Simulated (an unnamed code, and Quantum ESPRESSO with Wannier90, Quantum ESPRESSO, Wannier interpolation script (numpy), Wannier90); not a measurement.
## ZrPt: Hall conductivities by two programs

Aim: run one cell of ZrPt through two programs and see how far the Hall conductivities agree.

Main program and level: unnamed code, and Quantum ESPRESSO with Wannier90; PBE, plane waves, spinors with spin–orbit coupling; Wannier interpolation.

### 1. The starting structure

It takes space group Cmcm (No. 63, orthorhombic). The conventional cell has a = 3.433 Å, b = 10.407 Å, c = 4.282 Å, α = 90.00°, β = 90.00°, γ = 90.00°. Zr has 7 Pt at 2.77 to 2.98 Å nearest. Pt has 7 Zr at 2.77 to 2.98 Å and 2 Pt at 2.88 Å nearest. Farther neighbours are not listed.

Structure file:

```cif
data_structure
_symmetry_space_group_name_H-M 'Cmcm'
_symmetry_Int_Tables_number 63
_cell_length_a 3.4333
_cell_length_b 10.4068
_cell_length_c 4.2824
_cell_angle_alpha 90.000
_cell_angle_beta 90.000
_cell_angle_gamma 90.000
_cell_volume 153.01
loop_
_atom_site_label
_atom_site_type_symbol
_atom_site_symmetry_multiplicity
_atom_site_Wyckoff_symbol
_atom_site_fract_x
_atom_site_fract_y
_atom_site_fract_z
_atom_site_occupancy
Zr1 Zr 4 c 0.50000 0.64125 0.75000 1
Pt1 Pt 4 c 0.50000 0.90774 0.75000 1
```

The cell is taken from the Materials Project. The cell comes from a database of computed structures and need not be a phase that has been made.

### 2. The state with spin–orbit coupling, the unnamed code

Without spin–orbit coupling the spin Hall conductivity of a non-magnetic crystal vanishes, so the run uses two-component states. It also sets the energy scale for the windows of the Wannier step. A path through the zone is solved too, as a test for the model.

input.yaml reads:

```yaml
crystal:
  lattice:
    - [1.71666256, -5.203407515, 0.0]
    - [1.71666256, 5.203407515, 0.0]
    - [0.0, 0.0, 4.2824315]
  atoms:
    - { symbol: Zr, position: [0.85874984, 0.14125016, 0.75] }
    - { symbol: Zr, position: [0.14125016, 0.85874984, 0.25] }
    - { symbol: Pt, position: [0.59226488, 0.40773512, 0.75] }
    - { symbol: Pt, position: [0.40773512, 0.59226488, 0.25] }
kpoints:
  mp_grid: { grid: [5, 5, 4] }
  band_path:
    path:
      - [0.0, 0.0, 0.0]
      - [-0.5, 0.5, 0.0]
      - [-0.2772103545, 0.7227896455, 0.0]
      - [0.2772103545, 0.2772103545, 0.0]
      - [0.0, 0.0, 0.0]
      - [0.0, 0.0, 0.5]
    npoints: 15
scf:
  occupations: { method: fermi_dirac, width: 0.05 }
  n_extra_bands: 46
  max_iter: 120
hamiltonian:
  xc: pbe
  pseudopotentials: { kind: nc_fr }
magnetization:
  noncollinear: true
  spin_orbit: true
basis:
  ecutwfc: 800.0
output:
  write_bands: true
  eigenvalues: true
checkpoint:
  write: ck
```

Launch:

```
$ dft run input.yaml --threads 4 --pin off --max-ram 9216MiB --backend cpu --events-out ev --progress --plain --runs-dir out
```

Numbers of over 12 decimals in the logs are rounded to 6 here.

Output:

```text
Warning: basis.ecutwfc = 800 eV is below the records' recommended 1142.878222 eV, and the density's cutoff is lower with it unless basis.ecutrho_ratio is high enough to keep the records' density cutoff: compare with a run at a higher cutoff
scf.n_extra_bands = 46 over 60 filled bands (N_el = 60.0): the run solves 106 bands
Engine: dft, aarch64-unknown-linux-gnu
Pseudopotentials: kind: nc_fr
[...]
k-point 0: bands = [... 56 lower, 17.4469, 17.4469, 19.1388, 19.1388, 19.1738, 19.1738, 19.6924, 19.6924, ... 42 higher]
  k-point 1: bands = [... 56 lower, 17.5328, 17.5328, 18.3883, 18.3883, 18.8136, 18.8136, 19.0222, 19.0222, ... 42 higher]
  k-point 2: bands = [... 56 lower, 17.2346, 17.2346, 17.2346, 17.2346, 18.8210, 18.8210, 18.8210, 18.8210, ... 42 higher]
  k-point 26: bands = [... 56 lower, 16.5520, 16.5520, 16.5520, 16.5520, 18.8741, 18.8741, 18.8741, 18.8741, ... 42 higher]
[key lines of the parts left out:]
SCF converged after 8 iterations
Magnetization: |M| = 0.0000 μB,  M = (+0.0000, +0.0000, +0.0000) μB
Free energy (F): -9878.042760 eV
Fermi energy:    18.102535 eV
```

Run time: 1.8 min. Hardware: 4 threads of Arm Neoverse V2, shared host; peak memory 2 GiB; 7.1 min of CPU time.

This step gave:

- Fermi energy: 18.10 eV

The run, held to time reversal, converged; its Fermi energy lies at 18.10 eV on this program's zero.

The cutoff lies under the one recommended for these potentials, to save time; total energies need not be converged at it.

### 3. Wannier functions

Hall sums need up to millions of k-points, far too many to solve directly. Wannier functions carry the Hamiltonian from a coarse mesh to any point. States in the frozen window are kept exactly on the mesh, and the wide outer window gives the s and p orbitals states to project on.

Trial orbitals: Zr 5s, Zr 5p, Zr 4d, Pt 6s, Pt 6p and Pt 5d (72 spinor functions). The windows are counted from the Fermi energy of the run before: outer to 34.8 eV above it, frozen to 2.0 eV.

input.yaml, the sections that differ from step 2:

```yaml
kpoints:
  mp_grid: { grid: [5, 5, 4] }
checkpoint:
  read: ck
  post_process_only: true
output:
  wannier:
    kmesh: [4, 4, 3]
    projections:
      - { species: Zr, l: s, shell: 5 }
      - { species: Zr, l: p, shell: 5 }
      - { species: Zr, l: d, shell: 4 }
      - { species: Pt, l: s, shell: 6 }
      - { species: Pt, l: p, shell: 6 }
      - { species: Pt, l: d, shell: 5 }
    seedname: w
    disentanglement: { window: [9.96, 52.89], frozen_window: [9.96, 20.1] }
# crystal, scf, hamiltonian, magnetization, basis: as in step 2
```

Output:

```text
[...]
Zr: the file doesn't list 5p, so it is added from the neutral free atom
Pt: the file doesn't list 6p, so it is added from the neutral free atom
[...]
Crystal: 4 atoms, lattice volume = 76.506 Å³
Basis set: ecut = 800 eV, 3905 PW (Γ)
Bands: 106, of which v1, the nominal top of the filled ones, is band 60 counted from 1 (59 counted from 0)
Symmetry: 8 space group operations + 8 with time reversal
[...]
--- Band table (eV; the first three rows and the last of 27) ---
  k-point 0: bands = [... 56 lower, 17.4469, 17.4469, 19.1388, 19.1388, 19.1738, 19.1738, 19.6924, 19.6924, ... 42 higher]
  k-point 1: bands = [... 56 lower, 17.5328, 17.5328, 18.3883, 18.3883, 18.8136, 18.8136, 19.0222, 19.0222, ... 42 higher]
  k-point 2: bands = [... 56 lower, 17.2346, 17.2346, 17.2346, 17.2346, 18.8210, 18.8210, 18.8210, 18.8210, ... 42 higher]
  k-point 26: bands = [... 56 lower, 16.5520, 16.5520, 16.5520, 16.5520, 18.8741, 18.8741, 18.8741, 18.8741, ... 42 higher]
[key lines of the parts left out:]
Magnetization: |M| = 0.0000 μB,  M = (+0.0000, +0.0000, +0.0000) μB
Free energy (F): -9878.042760 eV
Fermi energy:    18.102535 eV
```

Run time: 5.6 min. Hardware: 4 threads; peak memory 2.8 GiB; 22 min of CPU time.

The run warns that some states missed the solver's threshold; the test on the path below shows whether that reached the model.

The run wrote the overlaps, projections and energies for the next step.

### 4. Sums over the zone

Now the model is summed over the zone. Several meshes show the convergence; the finer ones use the symmetry of the state to skip equivalent points.

A script picks the subspace from the projections, lowers the spread by a short descent, and takes spin and orbital operators from the orthonormalised projections. Pairs of states closer than 0.02 eV are damped in the spin and orbital sums (the key broadening serves the optics alone). Meshes are rounded to multiples of the Wannier mesh, and the results are averaged over the point group, which imposes its zeros and equalities. The tops of the windows are set anew from the energies on the Wannier mesh. 

berry.in reads:

```
seed = w
model = projections
fermi_energy = 18.10254
temperature = 100
threads = 4
electrons = 28
meshes = 12 12 9  24 24 18  40 40 30
reduce_mesh = true
outer_window = 9.96 52.82
frozen_window = 9.96 20.10
subspace_iterations = 15
spread_steps = 150
start = atomic
broadening = 0.2
bands_file = bands.tsv
path = 0 0 0  -0.5 0.5 0  -0.27721035 0.72278965 0  0.27721035 0.27721035 0  0 0 0  0 0 0.5
check_window = 1.5
```

Launch:

```
$ python berry.py berry.in
```

Output:

```text
Wannier interpolation of Berry-phase quantities

 bands 170, functions 72, k-points 48 (4 4 3), neighbours 8
 states in the outer window: 128 to 136; frozen: 34 to 38
 subspace: Omega_I = 70.8040 A^2 after 15 iterations; least singular value of the projections 5.77e-02; spread descent 150 steps; share on the trial orbitals 0.9854
 total spread 86.3471 A^2
   n      centre (A)                     spread (A^2)
   1    1.7266   -3.1649    2.4304     1.3897
   2    1.7118   -3.1650    2.4301     1.3894
   3    1.7070    3.1650    1.8520     1.3893
   4    1.7228    3.1651    0.2893     1.3894
   5    1.7258   -3.1664    3.9941     1.3882
   6    1.7125   -3.1645    3.9940     1.3897
[...]
sums are averaged over 16 operations of the point group (8 with time reversal)
 Fermi level of the model for 28 electrons at 100 K: 18.1260 eV (+23 meV from the typed one)

 bands on the path within 1.5 eV of the Fermi level: miss against the run's own, r.m.s. 17.4 meV, largest 112 meV (1221 levels)
 model ready after 77 s

 anomalous Hall conductivity at the Fermi level (S/cm)
   mesh            T = 0: yz          zx          xy    |  T: yz          zx          xy       seconds   points summed
   12   12    9          0.0         0.0         0.0  |         0.0         0.0         0.0       5.5      1296
   24   24   18          0.0         0.0         0.0  |         0.0         0.0         0.0      10.0      2496
   40   40   30          0.0         0.0         0.0  |         0.0         0.0         0.0      35.7      8928
 mesh 12 12 9: spin Hall z:xy x:yz y:zx     -24.1     178.6     120.2; orbital    3186.7    3639.0    1575.2; Nernst   0.000   0.000   0.000
 mesh 24 24 18: spin Hall z:xy x:yz y:zx      61.3      29.8    -109.2; orbital    2660.7    3374.2    1719.7; Nernst   0.000   0.000   0.000
 mesh 40 40 30: spin Hall z:xy x:yz y:zx     117.3      16.7    -226.5; orbital    2993.9    3564.2    1622.6; Nernst   0.000   0.000   0.000
 largest part removed by the averaging on the shifted mesh 12 12 9 (noise of model and mesh): ahc 11, shc 73, ohc 66

 at the Fermi level, T = 100 K: states below 28.006, density of states 1.599 /eV a cell
[...]
plasma energies xx yy zz (eV):    4.491    3.031    3.176
[...]
spin Hall conductivity ((hbar/e) S/cm); rows current, columns field
   x         0.0        0.0        0.0
             0.0        0.0       16.7
             0.0      -36.8        0.0
   y         0.0        0.0      188.7
             0.0        0.0        0.0
          -226.5        0.0        0.0
   z         0.0      117.3        0.0
          -143.4        0.0        0.0
             0.0        0.0        0.0
 orbital (atom-centred) Hall conductivity ((hbar/e) S/cm); rows current, columns field
   x         0.0        0.0        0.0
             0.0        0.0     3564.2
             0.0    -2491.2        0.0
   y         0.0        0.0    -2284.3
             0.0        0.0        0.0
          1622.6        0.0        0.0
   z         0.0     2993.9        0.0
         -3139.1        0.0        0.0
             0.0        0.0        0.0
[...]
done after 128 s
```

Run time: 2.1 min. Hardware: 4 threads; peak memory 1.1 GiB.

Counting electrons on the dense mesh moves the Fermi energy by +23 meV from the typed one; the mesh and smearing of the self-consistent run and the miss of the model all enter. All sums of the script use the moved value.

The model follows the run's bands within 1.5 eV of the Fermi energy to 17 meV r.m.s. and 112 meV at worst, inside the 50 and 400 meV that were set as limits.

On the meshes from coarse to fine the spin Hall component z:xy at 100 K reads -24, 61 and 117 (hbar/e) S/cm. The last step changes it by about 48 %, so the sum is not converged.

T = 100 K, mesh [40, 40, 30]. The spin Hall conductivity by shift of the Fermi energy, zero at the neutral filling; values in (hbar/e) S/cm:

| shift of the Fermi energy (eV) | z:xy | x:yz | y:zx |
| --- | --- | --- | --- |
| -1.50 | 457 | 369 | 847 |
| -1.35 | 364 | 348 | 726 |
| -1.20 | 448 | 338 | 532 |
| -1.05 | 482 | 418 | 344 |
| -0.95 | 413 | 404 | 211 |
| -0.80 | 312 | 312 | 126 |
| -0.65 | 243 | 223 | 54 |
| -0.50 | 206 | 208 | -14.6 |
| -0.35 | 99.7 | 35.6 | -15.8 |
| -0.20 | 180 | 62.5 | -110 |
| -0.05 | 78.4 | 41.5 | -199 |
| 0.00 | 117 | 16.7 | -226 |
| 0.05 | 139 | -27.5 | -157 |
| 0.20 | 146 | 32.1 | 68.8 |
| 0.35 | 292 | -160 | 158 |
| 0.50 | -10.1 | -142 | 176 |
| 0.65 | -85.4 | -69.6 | 102 |
| 0.80 | 213 | 207 | -42.6 |
| 0.95 | 724 | 361 | 172 |
| 1.05 | 759 | 378 | 238 |
| 1.20 | 580 | 210 | 361 |
| 1.35 | 589 | 12.7 | 485 |
| 1.50 | 214 | 151 | 478 |

### 5. SCF on spinors, Quantum ESPRESSO

The second program starts from the same cell.

scf.in reads:

```
&control
  calculation = 'scf', prefix = 'w', outdir = './tmp', pseudo_dir = './pseudo'
/
&system
  ibrav = 0, nat = 4, ntyp = 2
  ecutwfc = 63
  occupations = 'smearing', smearing = 'fd', degauss = 0.003675
  nbnd = 107
  noncolin = .true., lspinorb = .true.
/
&electrons
  conv_thr = 1e-09, mixing_beta = 0.4, mixing_mode = 'plain', electron_maxstep = 100
/
CELL_PARAMETERS angstrom
 1.71666256 -5.20340752 0.00000000
 1.71666256 5.20340752 0.00000000
 0.00000000 0.00000000 4.28243150
ATOMIC_SPECIES
 Zr 1.0 Zr.upf
 Pt 1.0 Pt.upf
ATOMIC_POSITIONS crystal
 Zr 0.85874984 0.14125016 0.75000000
 Zr 0.14125016 0.85874984 0.25000000
 Pt 0.59226488 0.40773512 0.75000000
 Pt 0.40773512 0.59226488 0.25000000
K_POINTS automatic
 5 5 4 0 0 0
```

Launch:

```
$ OMP_NUM_THREADS=1 mpirun -n 4 pw.x -nk 4 -in scf.in > scf.out
```

Output:

```text
[excerpt: banner, timings and solver notes left out]
Program PWSCF v.7.5 starts
     bravais-lattice index     =            0
     lattice parameter (alat)  =      10.3543  a.u.
     unit-cell volume          =     516.2853 (a.u.)^3
     number of atoms/cell      =            4
     number of atomic types    =            2
     number of electrons       =        60.00
     number of Kohn-Sham states=          107
[...]
Called by electrons:
     Called by c_bands:
     Called by *egterg:
     Called by h_psi:
     General routines
     Parallel routines
=------------------------------------------------------------------------------=
   JOB DONE.
=------------------------------------------------------------------------------=
=------------------------------------------------------------------------------=
   JOB DONE.
=------------------------------------------------------------------------------=
[key lines of the parts left out:]
!    total energy              =    -726.04271738 Ry
the Fermi energy is    18.1016 ev
convergence has been achieved in  11 iterations
```

Read from the output:

```yaml
fermi_energy: 18.10 eV
```

The run, held to time reversal, converged; its Fermi energy lies at 18.10 eV on this program's zero.

### 6. States on the Wannier mesh

This interface needs every point of a uniform mesh, without symmetry, and many empty states for the outer window.

nscf.in reads:

```
&control
  calculation = 'nscf', prefix = 'w', outdir = './tmp', pseudo_dir = './pseudo', verbosity = 'low'
/
&system
  ibrav = 0, nat = 4, ntyp = 2
  ecutwfc = 63
  occupations = 'smearing', smearing = 'fd', degauss = 0.003675
  nbnd = 178
  noncolin = .true., lspinorb = .true.
  nosym = .true., noinv = .true.
/
&electrons
  conv_thr = 1e-09, mixing_beta = 0.4, mixing_mode = 'plain', electron_maxstep = 100, diago_full_acc = .true.
/
CELL_PARAMETERS angstrom
 1.71666256 -5.20340752 0.00000000
 1.71666256 5.20340752 0.00000000
 0.00000000 0.00000000 4.28243150
ATOMIC_SPECIES
 Zr 1.0 Zr.upf
 Pt 1.0 Pt.upf
ATOMIC_POSITIONS crystal
 Zr 0.85874984 0.14125016 0.75000000
 Zr 0.14125016 0.85874984 0.25000000
 Pt 0.59226488 0.40773512 0.75000000
 Pt 0.40773512 0.59226488 0.25000000
K_POINTS crystal
48
 0.0000000000 0.0000000000 0.0000000000 0.02083333
 0.0000000000 0.0000000000 0.3333333333 0.02083333
 0.0000000000 0.0000000000 0.6666666667 0.02083333
 ... (the rest of the uniform mesh)
```

Launch:

```
$ OMP_NUM_THREADS=1 mpirun -n 4 pw.x -nk 4 -in nscf.in > nscf.out
```

Output:

```text
[excerpt: banner, timings and solver notes left out]
[banner, memory and clock lines left out]
     bravais-lattice index     =            0
     lattice parameter (alat)  =      10.3543  a.u.
     unit-cell volume          =     516.2853 (a.u.)^3
     number of atoms/cell      =            4
     number of atomic types    =            2
     number of electrons       =        60.00
     number of Kohn-Sham states=          178
     kinetic-energy cutoff     =      63.0000  Ry
     charge density cutoff     =     252.0000  Ry
[...]
47.9059  47.9059  48.4575  48.4575  48.9421  48.9421  49.1667  49.1667
    49.9233  49.9233  50.1095  50.1095  50.7982  50.7982  51.0054  51.0054
    51.8956  51.8956  52.2099  52.2099  52.7007  52.7007  53.2169  53.2169
    53.4129  53.4129  54.2077  54.2077  54.7585  54.7585  55.1584  55.1584
    56.1767  56.1767
     the Fermi energy is    18.0184 ev
     (compare with:    18.1016 eV, computed in scf)
     XML data file, pseudopotentials, collected wavefunctions
```

### 7. Overlaps, projections and spin matrices

Overlaps between neighbouring points give spreads and the position operator; the spin matrices serve the spin current.

pw2wan.in reads:

```
&inputpp
  outdir = './tmp', prefix = 'w', seedname = 'w'
  write_mmn = .true., write_amn = .true., write_spn = .true., spn_formatted = .true.
/
```

Launch:

```
$ OMP_NUM_THREADS=1 mpirun -n 4 pw2wannier90.x -in pw2wan.in > pw2wannier90.out
```

Output:

```text
[excerpt: banner, timings and solver notes left out]
[banner, memory and clock lines left out]
     Reading nscf_save data
     ./tmp/w.save/
     IMPORTANT: XC functional enforced from input :
     Exchange-correlation= PBE
                           (   1   4   3   4   0   0   0)
     Any further DFT definition will be discarded
     Please, verify this is what you really want
     Reading collected, re-writing distributed wavefunctions
      Spin CASE ( non-collinear )
  Wannier mode is: standalone
  -----------------
  *** Reading nnkp
  -----------------
[...]
0.313301   -0.681377    0.586177  1  1  1    1.000000
[... cut ...]
  *** Compute  A projections
  Number of local k points =       48
  AMN calculated
  ---------------
  *** Compute  M
  ---------------
  Number of local k points =       48
  MMN calculated
  ------------------
  *** Compute  Spin
  ------------------
  Number of local k points =       48
  SPIN calculated
  *** Orbital terms are not computed
  *** SHC terms are not computed
  ----------------
  *** Write bands
  ----------------
  *** Plot info is not printed
  *** Parity info is not printed
  ------------
  *** Stop pp
  ------------
     Internal routines:
     Internal routines:
```

### 8. Wannier90

The subspace is chosen for smoothness across the zone with the frozen states kept; with no localisation steps the functions are the projections of the trial orbitals on that subspace.

w.win reads:

```
num_wann = 72
num_bands = 146
exclude_bands = 1-32
dis_win_max = 54.63
dis_froz_max = 20.1
dis_num_iter = 40
dis_conv_tol = 1e-7
dis_mix_ratio = 0.8
num_iter = 0
conv_tol = 1e-6
conv_window = 4
num_print_cycles = 50
guiding_centres = true
spinors = true
spn_formatted = true
write_u_matrices = true
begin projections
f=0.858750,0.141250,0.750000:s;p;d
f=0.141250,0.858750,0.250000:s;p;d
f=0.592265,0.407735,0.750000:s;p;d
f=0.407735,0.592265,0.250000:s;p;d
end projections
begin unit_cell_cart
ang
 1.71666256 -5.20340752 0.00000000
 1.71666256 5.20340752 0.00000000
 0.00000000 0.00000000 4.28243150
end unit_cell_cart
begin atoms_frac
Zr 0.85874984 0.14125016 0.75000000
Zr 0.14125016 0.85874984 0.25000000
Pt 0.59226488 0.40773512 0.75000000
Pt 0.40773512 0.59226488 0.25000000
end atoms_frac
mp_grid = 4 4 3
begin kpoints
 0.0000000000 0.0000000000 0.0000000000
 0.0000000000 0.0000000000 0.3333333333
 0.0000000000 0.0000000000 0.6666666667
 ... (the rest of the uniform mesh)
end kpoints
```

Launch:

```
$ OMP_NUM_THREADS=1 mpirun -n 4 wannier90.x w > wannier90.out
```

Output:

```text
[excerpt: banners, tables of k-points and intermediate centres left out]
                                    SYSTEM
                                    ------
                              Lattice Vectors (Ang)
                    a_1     1.716663  -5.203408   0.000000
                    a_2     1.716663   5.203408   0.000000
                    a_3     0.000000   0.000000   4.282432
                   Unit Cell Volume:      76.50559  (Ang^3)
                        Reciprocal-Space Vectors (Ang^-1)
                    b_1     1.830058  -0.603757   0.000000
[...]
 All done: wannier90 exiting
```

Wannier90's subspace iteration was stopped at its cap, which is common practice; the check of the interpolation is the first test of the model.

Read from the output:

```yaml
gauge_invariant_spread: 68.09 Å²
diagonal_spread: 0.01652 Å²
off_diagonal_spread: 48.16 Å²
total_spread: 116.3 Å²
```

Interpolated by postw90 (geninterp) along a path through the zone, the model misses the run's bands near the Fermi energy by 21 meV r.m.s. (120 meV at most).

(Part 1 of 2 ends here.)

[Logs and program files are shortened in this print: banners, set-up blocks, solver, clock and traceback lines can be left out without a mark of their own.]

[Logs are printed without paths, hosts, clocks, repeated set-up lines and the standing remarks that a program may print on its own settings, such as how far it seeks lower states.]

[Hosts, paths, dates, database ids (printed as entryN), source tags and the programs' standing remarks are cut or masked in the printed files.]

[Where a cell is said to come from a database of computed structures, the database is the Materials Project.]

[Lattice constants of own cells that a recipe calls measured were typed without a cited source.]
